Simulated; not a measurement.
# EuBrO: parallel and opposed starts

Does EuBrO prefer parallel or opposed moments?

Main program and level: unnamed code; PBEsol with U = 7.8 eV on Eu f; plane-wave spin-polarised DFT, collinear, default PAW files, self-consistent single point.

## 1. Starting point

It takes space group P4/nmm (No. 129, tetragonal). Conventional cell: a = 3.924 Å, b = 3.924 Å, c = 8.015 Å, α = 90.00°, β = 90.00°, γ = 90.00°. Eu has 4 O at 2.28 Å and 6 Br at 3.18 to 4.13 Å and 8 Eu at 3.62 to 3.92 Å nearest. Nearest to Br lie 6 Eu at 3.18 to 4.13 Å. Nearest to O lie 4 Eu at 2.28 Å. Farther neighbours and most contacts between anions are not listed.

## 2. Start 1: ferro ++

The first start has every moment pointing the same way.

File input.yaml:

```yaml
crystal:
  lattice:
    - [3.924, 0.0, 0.0]
    - [0.0, 3.924, 0.0]
    - [0.0, 0.0, 8.015]
  atoms:
    - { symbol: Eu, position: [0.0, 0.5, 0.145], spin: 7.0 }
    - { symbol: Eu, position: [0.5, 0.0, 0.855], spin: 7.0 }
    - { symbol: Br, position: [0.0, 0.5, 0.66] }
    - { symbol: Br, position: [0.5, 0.0, 0.34] }
    - { symbol: O, position: [0.0, 0.0, 0.0] }
    - { symbol: O, position: [0.5, 0.5, 0.0] }
magnetization:
  spin_polarized: true
kpoints:
  mp_grid: { grid: [6, 6, 4] }
hamiltonian:
  xc: pbesol
  hubbard:
    sites: [{ species: Eu, l: f, u_eff: 7.8 }]
    projectors: ortho-atomic
scf:
  occupations: { method: fermi_dirac, width: 0.1 }
  lower_state_search: "off"
checkpoint:
  write: ground.run
  compress: false
  write_wavefunctions: false
  write_every: 100000
```

Launch:

```bash
dft run input.yaml --threads 4 --pin off --max-ram 8192MiB --backend cpu --events-out ev --progress --plain --runs-dir out
```

Numbers of over 12 decimals in the logs are rounded to 6 here.

Output:

```text
Engine: dft, aarch64-unknown-linux-gnu
Pseudopotentials: kind: paw
Pseudopotential: Eu, paw, valence charge 17, recommended cutoff 420 eV (normal), Eu.paw
Pseudopotential: Br, paw, valence charge 7, recommended cutoff 420 eV (normal), Br.paw
Pseudopotential: O, paw, valence charge 6, recommended cutoff 420 eV (normal), O.paw
Functional definition: PBEsol
  exchange = pbesol_x
  correlation = pbesol_c
Crystal: 6 atoms, lattice volume = 123.413 Å³
Basis set: ecut = 420 eV, 2435 PW (Γ)
Bands: 45, of which v1, the nominal top of the filled ones, is band 30 counted from 1 (29 counted from 0)
Symmetry: 16 space group operations
Space group: P4/nmm (ITA 129), of the structure as read, at distance tolerance 5.0e-5 Å
Magnetic group: BNS 129.411 (UNI 1071), of the structure as read, at distance tolerance 5.0e-5 Å
k-points: 30 of 144
Non-local potential: Eu, projectors of the file, l = 0: 3, l = 1: 2, l = 2: 2, l = 3: 3
Non-local potential: Br, projectors of the file, l = 0: 2, l = 1: 2, l = 2: 2
Non-local potential: O, projectors of the file, l = 0: 2, l = 1: 2, l = 2: 1
PAW form: soft (Blöchl's): semilocal exchange-correlation on the pseudo side does not see the compensation charge
PAW frozen core: Eu, regenerated for the run's functional, and the local potential with it (the file was generated under x = pbe(κ = 0.804, μ = 0.219515), c = pbe(β = 0.066725))
PAW frozen core: Br, regenerated for the run's functional, and the local potential with it (the file was generated under x = pbe(κ = 0.804, μ = 0.219515), c = pbe(β = 0.066725))
PAW frozen core: O, regenerated for the run's functional, and the local potential with it (the file was generated under x = pbe(κ = 0.804, μ = 0.219515), c = pbe(β = 0.066725))
PAW one-centre angular grid: Eu, 590 points (default); XC on 64 Gauss nodes
PAW one-centre angular grid: Br, 110 points (default); XC on 64 Gauss nodes
PAW one-centre angular grid: O, 110 points (default); XC on 64 Gauss nodes
Initial density: superposition of atomic densities (chi_scale 0.1, normalization cell)
Starting moments: Σ|m| = 14 μB on 2 of 6 sites
Initial wavefunctions: pseudopotential atomic-orbital guess
Functional: x = pbesol(κ = 0.804, μ = 0.123457), c = pbesol(β = 0.046)
SCF iter   1: F=—  HF=-23932.175351 eV  |F-HF|=—  |Δ(HF+E_count)|=         —  Δρ=2.69e-1 (↑2.69e-1 ↓2.07e-1)  dr2=4.57e1  dr2_m=6.00e1  M=14.732 μB ∫|m|=14.966 μB  β_m=1.00  ethr=3.10e-3  ⟨swp⟩=6.1  Hψ=11461  notcnv=0  defer=13
preconditioner: auto → Kerker (q_TF=auto, 2.419 Å⁻¹)  [metal: Δε(μ)=0.014 eV  Ē_g=14.684 eV  σ=0.100 eV  W_gap=0.04  n_scr=38 (ndim 8)  ℏωp=25.0 eV  f_vac=0.001  D(μ)=7.62/eV (n_scr^D=76)]
spin=Collinear: Kerker preconditioning applied to the charge; magnetization (m = ρ↑ − ρ↓) channel mixes plain (no charge-response kernel on spin).
SCF iter   2: F=—  HF=-23914.051447 eV  |F-HF|=—  |Δ(HF+E_count)|=    1.81e1  Δρ=5.22e-2 (↑5.22e-2 ↓3.24e-2)  dr2=2.09e1  dr2_m=1.01e0  M=14.162 μB ∫|m|=14.376 μB  β_m=1.00  ethr=3.10e-3  ⟨swp⟩=4.2  Hψ=7251  notcnv=0  defer=260
SCF iter   3: F=—  HF=-23918.908921 eV  |F-HF|=—  |Δ(HF+E_count)|=    4.86e0  Δρ=7.11e-2 (↑7.11e-2 ↓2.20e-2)  dr2=5.72e0  dr2_m=1.42e0  M=12.002 μB ∫|m|=13.463 μB  β_m=0.30  ethr=3.10e-3  ⟨swp⟩=5.1  Hψ=6834  notcnv=0  defer=243
SCF iter   4: F=—  HF=-23925.487063 eV  |F-HF|=—  |Δ(HF+E_count)|=    6.58e0  Δρ=5.23e-2 (↑5.23e-2 ↓1.71e-2)  dr2=1.56e1  dr2_m=4.80e-1  M=13.724 μB ∫|m|=14.375 μB  β_m=1.00  ethr=3.10e-3  ⟨swp⟩=5.1  Hψ=7197  notcnv=0  defer=265
SCF iter   5: F=—  HF=-23928.392660 eV  |F-HF|=—  |Δ(HF+E_count)|=    2.91e0  Δρ=4.58e-2 (↑4.58e-2 ↓1.37e-2)  dr2=7.27e0  dr2_m=4.59e-1  M=12.998 μB ∫|m|=14.754 μB  β_m=1.00  ethr=3.10e-3  ⟨swp⟩=3.7  Hψ=5257  notcnv=0  defer=259
SCF iter   6: F=—  HF=-23928.900079 eV  |F-HF|=—  |Δ(HF+E_count)|=   5.07e-1  Δρ=2.44e-2 (↑2.44e-2 ↓1.59e-2)  dr2=1.16e0  dr2_m=2.40e-1  M=12.015 μB ∫|m|=14.043 μB  β_m=0.30  ethr=3.10e-3  ⟨swp⟩=4.3  Hψ=6875  notcnv=0  defer=259
SCF iter   7: F=—  HF=-23929.243937 eV  |F-HF|=—  |Δ(HF+E_count)|=   3.44e-1  Δρ=2.09e-2 (↑2.09e-2 ↓7.71e-3)  dr2=9.69e-1  dr2_m=1.82e-1  M=12.009 μB ∫|m|=14.307 μB  β_m=1.00  ethr=1.94e-3  ⟨swp⟩=4.5  Hψ=5118  notcnv=0  defer=260
SCF iter   8: F=—  HF=-23929.429147 eV  |F-HF|=—  |Δ(HF+E_count)|=   1.85e-1  Δρ=1.72e-2 (↑1.72e-2 ↓4.56e-3)  dr2=5.94e-1  dr2_m=5.44e-2  M=12.021 μB ∫|m|=14.102 μB  β_m=0.30  ethr=1.61e-3  ⟨swp⟩=4.2  Hψ=4707  notcnv=0  defer=261
SCF iter   9: F=—  HF=-23929.519229 eV  |F-HF|=—  |Δ(HF+E_count)|=   9.01e-2  Δρ=7.47e-3 (↑7.47e-3 ↓3.09e-3)  dr2=1.23e-1  dr2_m=1.09e-2  M=12.030 μB ∫|m|=14.185 μB  β_m=1.00  ethr=9.90e-4  ⟨swp⟩=4.0  Hψ=4504  notcnv=0  defer=251
SCF iter  10: F=—  HF=-23929.677030 eV  |F-HF|=—  |Δ(HF+E_count)|=   1.58e-1  Δρ=1.22e-2 (↑1.22e-2 ↓1.70e-3)  dr2=1.57e-1  dr2_m=4.49e-2  M=12.067 μB ∫|m|=14.468 μB  β_m=1.00  ethr=2.05e-4  ⟨swp⟩=4.5  Hψ=5817  notcnv=0  defer=252
[...]
spin-set hold released at iteration 15 (site moments' squared step at or under half its running peak, from the soft ceiling on): the magnetisation degrees of freedom join the quasi-Newton model from the next iteration; the mixer history was flushed
[...]
SCF iter  17: F=—  HF=-23931.728629 eV  |F-HF|=—  |Δ(HF+E_count)|=   3.97e-1  Δρ=7.38e-3 (↑7.11e-3 ↓7.38e-3)  dr2=3.40e-1  dr2_m=6.40e-3  M=12.000 μB ∫|m|=12.355 μB  β_m=0.63  ethr=2.05e-4  ⟨swp⟩=5.6  Hψ=9190  notcnv=0  defer=188
SCF iter  18: F=—  HF=-23931.586621 eV  |F-HF|=—  |Δ(HF+E_count)|=   1.42e-1  Δρ=1.95e-3 (↑1.86e-3 ↓1.95e-3)  dr2=3.90e-2  dr2_m=3.08e-4  M=12.000 μB ∫|m|=12.303 μB  β_m=0.82  ethr=2.05e-4  ⟨swp⟩=4.4  Hψ=6996  notcnv=0  defer=185
SCF iter  19: F=—  HF=-23931.581874 eV  |F-HF|=—  |Δ(HF+E_count)|=   4.75e-3  Δρ=7.33e-4 (↑7.33e-4 ↓6.28e-4)  dr2=6.95e-3  dr2_m=1.31e-5  M=12.000 μB ∫|m|=12.297 μB  β_m=0.82  ethr=6.51e-5  ⟨swp⟩=2.8  Hψ=5534  notcnv=0  defer=166
SCF iter  20: F=—  HF=-23931.580870 eV  |F-HF|=—  |Δ(HF+E_count)|=   1.00e-3  Δρ=4.17e-4 (↑4.17e-4 ↓3.40e-4)  dr2=3.76e-3  dr2_m=7.89e-6  M=12.000 μB ∫|m|=12.297 μB  β_m=0.91  ethr=1.16e-5  ⟨swp⟩=2.4  Hψ=4378  notcnv=0  defer=168
SCF iter  21: F=—  HF=-23931.580524 eV  |F-HF|=—  |Δ(HF+E_count)|=   3.45e-4  Δρ=3.80e-4 (↑3.41e-4 ↓3.80e-4)  dr2=1.35e-3  dr2_m=1.75e-6  M=12.000 μB ∫|m|=12.297 μB  β_m=0.91  ethr=6.26e-6  ⟨swp⟩=2.0  Hψ=3217  notcnv=0  defer=168
SCF iter  22: F=—  HF=-23931.580187 eV  |F-HF|=—  |Δ(HF+E_count)|=   3.37e-4  Δρ=9.46e-5 (↑9.30e-5 ↓9.46e-5)  dr2=1.79e-4  dr2_m=1.49e-7  M=12.000 μB ∫|m|=12.298 μB  β_m=0.96  ethr=2.24e-6  ⟨swp⟩=2.0  Hψ=3537  notcnv=0  defer=168
SCF iter  23: F=—  HF=-23931.580169 eV  |F-HF|=—  |Δ(HF+E_count)|=   1.86e-5  Δρ=3.47e-5 (↑3.47e-5 ↓3.43e-5)  dr2=1.44e-5  dr2_m=2.66e-8  M=12.000 μB ∫|m|=12.298 μB  β_m=0.98  ethr=2.98e-7  ⟨swp⟩=2.6  Hψ=4045  notcnv=0  defer=168
SCF iter  24: F=—  HF=-23931.580171 eV  |F-HF|=—  |Δ(HF+E_count)|=   2.33e-6  Δρ=1.26e-5 (↑1.26e-5 ↓1.03e-5)  dr2=7.29e-7  dr2_m=2.43e-8  M=12.000 μB ∫|m|=12.298 μB  β_m=0.99  ethr=2.40e-8  ⟨swp⟩=2.4  Hψ=4420  notcnv=0  defer=169
SCF iter  25: F=—  HF=-23931.580171 eV  |F-HF|=—  |Δ(HF+E_count)|=   4.77e-7  Δρ=7.14e-6 (↑7.14e-6 ↓4.65e-6)  dr2=1.71e-7  dr2_m=6.60e-9  M=12.000 μB ∫|m|=12.298 μB  β_m=0.87  ethr=1.22e-9  ⟨swp⟩=2.4  Hψ=4549  notcnv=0  defer=169
SCF iter  26: F=-23931.580171 eV  HF=-23931.580171 eV  |F-HF|=1.18e-8  |Δ(HF+E_count)|=   2.33e-8  Δρ=1.50e-6 (↑1.46e-6 ↓1.50e-6)  dr2=1.14e-8  dr2_m=2.34e-10  M=12.000 μB ∫|m|=12.298 μB  ethr=1.67e-10  ⟨swp⟩=12.7  Hψ=12296  notcnv=0
SCF 1 converged in 26 iterations: F = -23931.580171 eV  dr2 = 1.14e-8
  greatest PAW one-centre occupation: 1.000 electrons in one spin orbital (limit 2), on the Eu atom at site 1 (counted from 0), in its partial waves of l = 0
SCF converged after 26 iterations
Magnetization: 12.0000 μB (36.0000 up, 24.0000 down)
Absolute magnetization: 12.2977 μB (∫|ρ↑−ρ↓|, with the PAW one-centre terms)
Spin contamination: 0.0226 ħ² per cell (⟨S²⟩ above its minimum at these occupations)
Per-site moments (μB) at R_I (Å): [(5.858056, 0.940653), (5.858056, 0.940653), (-0.018318, 1.313644), (-0.018318, 1.313644), (-0.050550, 0.940653), (-0.050550, 0.940653)]
Free energy (F): -23931.580171 eV
Harris-Foulkes:  -23931.580171 eV  (|F-HF|=1.18e-8)
Internal energy: -23931.580037 eV  (E = F + TS)
E sigma→0 (E₀):  -23931.580104 eV
Entropy (-TS):   -0.000134 eV (-0.022 meV/atom)
Fermi energy:    8.597517 eV
--- Per-component energies (eV) ---
  E_band       = -146.704213
  E_kinetic    = 1360.375569
  E_local      = -6982.194730  (includes V_loc(G=0)·N_el)
  E_nonlocal   = 1093.609932
  E_hartree    = 2864.782014
  E_xc         = -1043.853224
  E_vxc        = -829.051363  (∫ρ·V_xc dr)
  E_hubbard    = 0.752136  (on-site DFT+U / exact-exchange correction)
  E_vhub       = -45.984011  (the Hubbard potential's part of the band-sum identity)
  E_paw        = -17234.347354  (= ΣΔE_a)
  E_vpaw       = -473.028000  (= ΣTr[D̂ρ^β])
  E_aug_tail   = 0.004877  (compensation charges beyond the density's cutoff)
  E_ewald      = -3992.138036
  E_core_change = 1.428779  (= ΣΔE_core)
  E_smearing   = -0.000134  (= −TS)
  E_closure    = 0.000000  (closes the sum)
  Σ components = -23931.580171   (vs F -23931.580171, Δ=0.00e0)
Occupation matrices written to <dir>
```

Run time: 14 s. Hardware: 4 threads of Arm Neoverse V2, shared host; peak memory 0.65 GiB.

Site moment by atom:

```tsv
atom	site moment (μB)
Eu1	5.86
Eu2	5.86
Br3	-0.02
Br4	-0.02
O5	-0.05
O6	-0.05
```

The run ends ferromagnetic, with moments up to 5.86 μB.

## 3. Order 2, typed as antiferro +−

Now an order with opposed moments, at the same cutoff and smearing.

Changes to input.yaml since step 2:

```diff
@@ -7,3 +7,3 @@
     - { symbol: Eu, position: [0.0, 0.5, 0.145], spin: 7.0 }
-    - { symbol: Eu, position: [0.5, 0.0, 0.855], spin: 7.0 }
+    - { symbol: Eu, position: [0.5, 0.0, 0.855], spin: -7.0 }
     - { symbol: Br, position: [0.0, 0.5, 0.66] }
```

Output:

```text
[...]
Crystal: 6 atoms, lattice volume = 123.413 Å³
Basis set: ecut = 420 eV, 2435 PW (Γ)
Bands: 45, of which v1, the nominal top of the filled ones, is band 30 counted from 1 (29 counted from 0)
Symmetry: 8 space group operations
[...]
k-points: 30 of 144 (time reversal used)
[...]
Starting moments: Σ|m| = 14 μB on 2 of 6 sites
Starting magnetic order: antiferromagnet; an inversion exchanges its spin sublattices: spin-degenerate at every k-point
[...]
SCF iter   1: F=—  HF=-23932.382949 eV  |F-HF|=—  |Δ(HF+E_count)|=         —  Δρ=2.39e-1 (↑2.39e-1 ↓2.39e-1)  dr2=4.54e1  dr2_m=5.99e1  M=-0.000 μB ∫|m|=14.582 μB  β_m=1.00  ethr=3.10e-3  ⟨swp⟩=6.0  Hψ=12183  notcnv=0  defer=45
[...]
SCF iter  14: F=—  HF=-23931.268953 eV  |F-HF|=—  |Δ(HF+E_count)|=   7.41e-1  Δρ=2.53e-2 (↑2.53e-2 ↓2.48e-2)  dr2=2.02e0  dr2_m=2.70e-1  M=-0.000 μB ∫|m|=12.306 μB  β_m=0.30  ethr=2.65e-4  ⟨swp⟩=2.3  Hψ=5299  notcnv=0  defer=448
[...]
spin-set hold released at iteration 14 (site moments contracting): the magnetisation degrees of freedom join the quasi-Newton model from the next iteration; the mixer history was flushed
SCF iter  15: F=—  HF=-23931.289510 eV  |F-HF|=—  |Δ(HF+E_count)|=   2.06e-2  Δρ=1.39e-2 (↑1.39e-2 ↓1.37e-2)  dr2=6.49e-1  dr2_m=8.68e-2  M=-0.000 μB ∫|m|=12.328 μB  β_m=0.48  ethr=2.65e-4  ⟨swp⟩=3.4  Hψ=5764  notcnv=0  defer=502
[...]
SCF iter  25: F=-23931.580650 eV  HF=-23931.580650 eV  |F-HF|=8.80e-9  |Δ(HF+E_count)|=   1.33e-7  Δρ=3.14e-6 (↑3.08e-6 ↓3.14e-6)  dr2=5.51e-8  dr2_m=3.65e-10  M=0.000 μB ∫|m|=12.238 μB  ethr=1.67e-10  ⟨swp⟩=12.1  Hψ=16407  notcnv=0
SCF 1 converged in 25 iterations: F = -23931.580650 eV  dr2 = 5.51e-8
[...]
SCF converged after 25 iterations
Magnetization: 0.0000 μB (30.0000 up, 30.0000 down)
Absolute magnetization: 12.2410 μB (∫|ρ↑−ρ↓|, with the PAW one-centre terms)
[...]
Per-site moments (μB) at R_I (Å): [(5.858037, 0.940653), (-5.858036, 0.940653), (0.015931, 1.313644), (-0.015931, 1.313644), (-3.06834877920892e-7, 0.940653), (-3.0683487808132677e-7, 0.940653)]
Free energy (F): -23931.580650 eV
[...]
Internal energy: -23931.580520 eV  (E = F + TS)
E sigma→0 (E₀):  -23931.580585 eV
Entropy (-TS):   -0.000130 eV (-0.022 meV/atom)
Fermi energy:    8.597601 eV
[...]
Occupation matrices written to <dir>
```

Elapsed: 19 s, on 4 threads; peak memory 0.62 GiB; 73 s of CPU time.

Site moment by atom:

```tsv
atom	site moment (μB)
Eu1	5.86
Eu2	-5.86
Br3	0.02
Br4	-0.02
O5	0.00
O6	0.00
```

The run ends antiferromagnetic, with moments up to 5.86 μB, 0.0798 meV an atom below the first run in free energy.

## 4. Start 3: antiferro q=(0,0,1/2) +−+−

Wavevectors q are in fractions of the reciprocal vectors of the first cell as typed.

This order needs a doubled cell of 12 atoms.

input.yaml, the sections that differ from step 3:

```yaml
crystal:
  lattice:
    - [3.924, 0.0, 0.0]
    - [0.0, 3.924, 0.0]
    - [0.0, 0.0, 16.03]
  atoms:
    - { symbol: Eu, position: [0.0, 0.5, 0.0725], spin: 7.0 }
    - { symbol: Eu, position: [0.0, 0.5, 0.5725], spin: -7.0 }
    - { symbol: Eu, position: [0.5, 0.0, 0.4275], spin: 7.0 }
    - { symbol: Eu, position: [0.5, 0.0, 0.9275], spin: -7.0 }
    - { symbol: Br, position: [0.0, 0.5, 0.33] }
    - { symbol: Br, position: [0.0, 0.5, 0.83] }
    - { symbol: Br, position: [0.5, 0.0, 0.17] }
    - { symbol: Br, position: [0.5, 0.0, 0.67] }
    - { symbol: O, position: [0.0, 0.0, 0.0] }
    - { symbol: O, position: [0.0, 0.0, 0.5] }
    - { symbol: O, position: [0.5, 0.5, 0.0] }
    - { symbol: O, position: [0.5, 0.5, 0.5] }
kpoints:
  mp_grid: { grid: [6, 6, 2] }
# magnetization, hamiltonian, scf, checkpoint: as in step 3
```

Output:

```text
[...]
Crystal: 12 atoms, lattice volume = 246.826 Å³
Basis set: ecut = 420 eV, 4885 PW (Γ)
Bands: 89, of which v1, the nominal top of the filled ones, is band 60 counted from 1 (59 counted from 0)
Symmetry: 16 space group operations
[...]
k-points: 20 of 72
[...]
Starting moments: Σ|m| = 28 μB on 4 of 12 sites
[...]
Free energy (F): -47863.161367 eV
[...]
Internal energy: -47863.161107 eV  (E = F + TS)
E sigma→0 (E₀):  -47863.161237 eV
Entropy (-TS):   -0.000260 eV (-0.022 meV/atom)
Fermi energy:    8.597494 eV
[...]
Occupation matrices written to <dir>
[key lines of the parts left out:]
SCF converged after 25 iterations
Magnetization: 0.0000 μB (60.0000 up, 60.0000 down)
```

The job ended after 13 s (4 threads; peak memory 1.3 GiB).

Site moment by atom:

```tsv
atom	site moment (μB)
Eu1	5.86
Eu2	-5.86
Eu3	5.86
Eu4	-5.86
Br5	-0.02
Br6	0.02
Br7	-0.02
Br8	0.02
O9	0.00
O10	0.00
O11	0.00
O12	0.00
```

The run ends antiferromagnetic, with moments up to 5.86 μB, 0.0853 meV an atom below the first run in free energy.

## 5. Start 4: antiferro q=(0,0,1/2) +−−+

The density is converged from the given moments; the state reached depends on that start.

The cell is doubled to 12 atoms to hold this order.

Changes to input.yaml since step 4:

```diff
@@ -8,4 +8,4 @@
     - { symbol: Eu, position: [0.0, 0.5, 0.5725], spin: -7.0 }
-    - { symbol: Eu, position: [0.5, 0.0, 0.4275], spin: 7.0 }
-    - { symbol: Eu, position: [0.5, 0.0, 0.9275], spin: -7.0 }
+    - { symbol: Eu, position: [0.5, 0.0, 0.4275], spin: -7.0 }
+    - { symbol: Eu, position: [0.5, 0.0, 0.9275], spin: 7.0 }
     - { symbol: Br, position: [0.0, 0.5, 0.33] }
```

Output:

```text
[...]
Crystal: 12 atoms, lattice volume = 246.826 Å³
Basis set: ecut = 420 eV, 4885 PW (Γ)
Bands: 89, of which v1, the nominal top of the filled ones, is band 60 counted from 1 (59 counted from 0)
Symmetry: 16 space group operations
[...]
k-points: 20 of 72
[...]
Starting moments: Σ|m| = 28 μB on 4 of 12 sites
[...]
Free energy (F): -47863.160237 eV
[...]
Internal energy: -47863.159970 eV  (E = F + TS)
E sigma→0 (E₀):  -47863.160104 eV
Entropy (-TS):   -0.000267 eV (-0.022 meV/atom)
Fermi energy:    8.597107 eV
[...]
Occupation matrices written to <dir>
[key lines of the parts left out:]
SCF converged after 26 iterations
Magnetization: 0.0000 μB (60.0000 up, 60.0000 down)
```

The job ended after 14 s (4 threads; peak memory 1.3 GiB).

The run ends antiferromagnetic, with moments up to 5.86 μB.

(Part 1 of 2 ends here.)

[Logs and program files are shortened in this print: banners, set-up blocks, solver, clock and traceback lines can be left out without a mark of their own.]

[Logs are printed without paths, hosts, clocks, repeated set-up lines and the standing remarks that a program may print on its own settings, such as how far it seeks lower states.]

[Hosts, paths, dates, database ids (printed as entryN), source tags and the programs' standing remarks are cut or masked in the printed files.]

[Where a cell is said to come from a database of computed structures, the database is the Materials Project.]
